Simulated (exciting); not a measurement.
Consider TlCl, space group Pm-3m.

```
Tl Cl
1.0
     3.83400    0.00000    0.00000
     0.00000    3.83400    0.00000
     0.00000    0.00000    3.83400
Tl Cl
1 1
Direct
  0.00000 0.00000 0.00000
  0.50000 0.50000 0.50000
```

Absorber: atom 1, with 8 Cl at 3.32 Å (cubic, site symmetry m-3m). Method: exciting, all-electron LAPW+lo, PBE, exchange and screened direct term (singlet BSE), 4×4×4 shifted k points, 21 conduction bands, |G+q| up to 3 bohr⁻¹ (2 in the exchange term), full RPA screening with nempty = 45, Lorentzian half width 2.83 eV.

The database entry behind the starting cell differs from later determinations by our own check (0.1 to 0.3 % short, probably kX units), so it need not match the best structure at ambient conditions.

Question: Predict the Tl L₃ near-edge structure at this level.

Bound core exciton? No bright one: the first bright state (over 5 % of the brightest) lies at 1.19 eV from the Kohn–Sham onset and at 0.61 eV from the lowest bare transition of its own mesh; weaker or dark states reach down to -0.67 eV. Maxima (height): 8.8 eV (1.00).

Energy from the Kohn–Sham onset, core level to the lowest empty state found on the meshes used; Im ε in relative units:

```csv
E (eV),Im ε
-12.0,0.04
-11.5,0.04
-11.0,0.04
-10.5,0.04
-10.0,0.04
-9.5,0.05
-9.0,0.05
-8.5,0.05
-8.0,0.05
-7.5,0.06
-7.0,0.06
-6.5,0.07
-6.0,0.07
-5.5,0.08
-5.0,0.08
-4.5,0.09
-4.0,0.10
-3.5,0.11
-3.0,0.12
-2.5,0.13
-2.0,0.14
-1.5,0.16
-1.0,0.18
-0.5,0.20
0.0,0.23
0.5,0.26
1.0,0.28
1.5,0.31
2.0,0.34
2.5,0.38
3.0,0.41
3.5,0.45
4.0,0.49
4.5,0.55
5.0,0.61
5.5,0.67
6.0,0.74
6.5,0.81
7.0,0.88
7.5,0.93
8.0,0.97
8.5,1.00
9.0,1.00
9.5,0.98
10.0,0.96
10.5,0.93
11.0,0.89
11.5,0.86
12.0,0.84
12.5,0.82
13.0,0.81
13.5,0.80
14.0,0.79
14.5,0.78
15.0,0.77
15.5,0.76
16.0,0.74
16.5,0.72
17.0,0.71
17.5,0.69
18.0,0.68
18.5,0.66
19.0,0.65
19.5,0.63
20.0,0.61
20.5,0.59
```

Binding energies aren't converged on 64 k points, and fine structure above the first lines is partly noise of the mesh. Exchange and the short-range direct term aren't converged in the kernel cutoff. The zero comes from the unshifted 4×4×4 ground-state mesh; it is exact only where the band minimum lies on that mesh. The conduction states carry no spin here, so the exchange coupling to the spinor core hole is only partly held. This core level is treated alone, with no coupling to its spin–orbit partner. The Kohn–Sham onset, 12527 eV, is no photon energy (tabulated edge of the element: 12658 eV): the scale needs a rigid shift. No quasiparticle correction widens the gap or stretches the bands. Vibrations and energy-dependent lifetimes are left out. The structure is a published determination, not relaxed.

Wall times in the study that this comes from, which may hold more runs than are used here (exciting, PBE, LAPW, TlCl, 2 atoms, k-mesh 4×4×4), all on 2 MPI ranks of Arm Neoverse V2, shared host:

| run | empty bands | runs | wall time |
| --- | --- | --- | --- |
| SCF | – | 2 | 18 to 20 s each |
| core-level BSE | 21 | 1 | 21 min |

Each time is that of one step. Some steps read the files of earlier runs, which need not all be listed here.

[Banner, clock and machine lines of the logs are left out without a mark of their own.]

[Logs are printed without paths, hosts, clocks, repeated set-up lines and the standing remarks that a program may print on its own settings, such as how far it seeks lower states.]

[Hosts, paths, dates, database ids (printed as entryN), source tags and the programs' standing remarks are cut or masked in the printed files.]
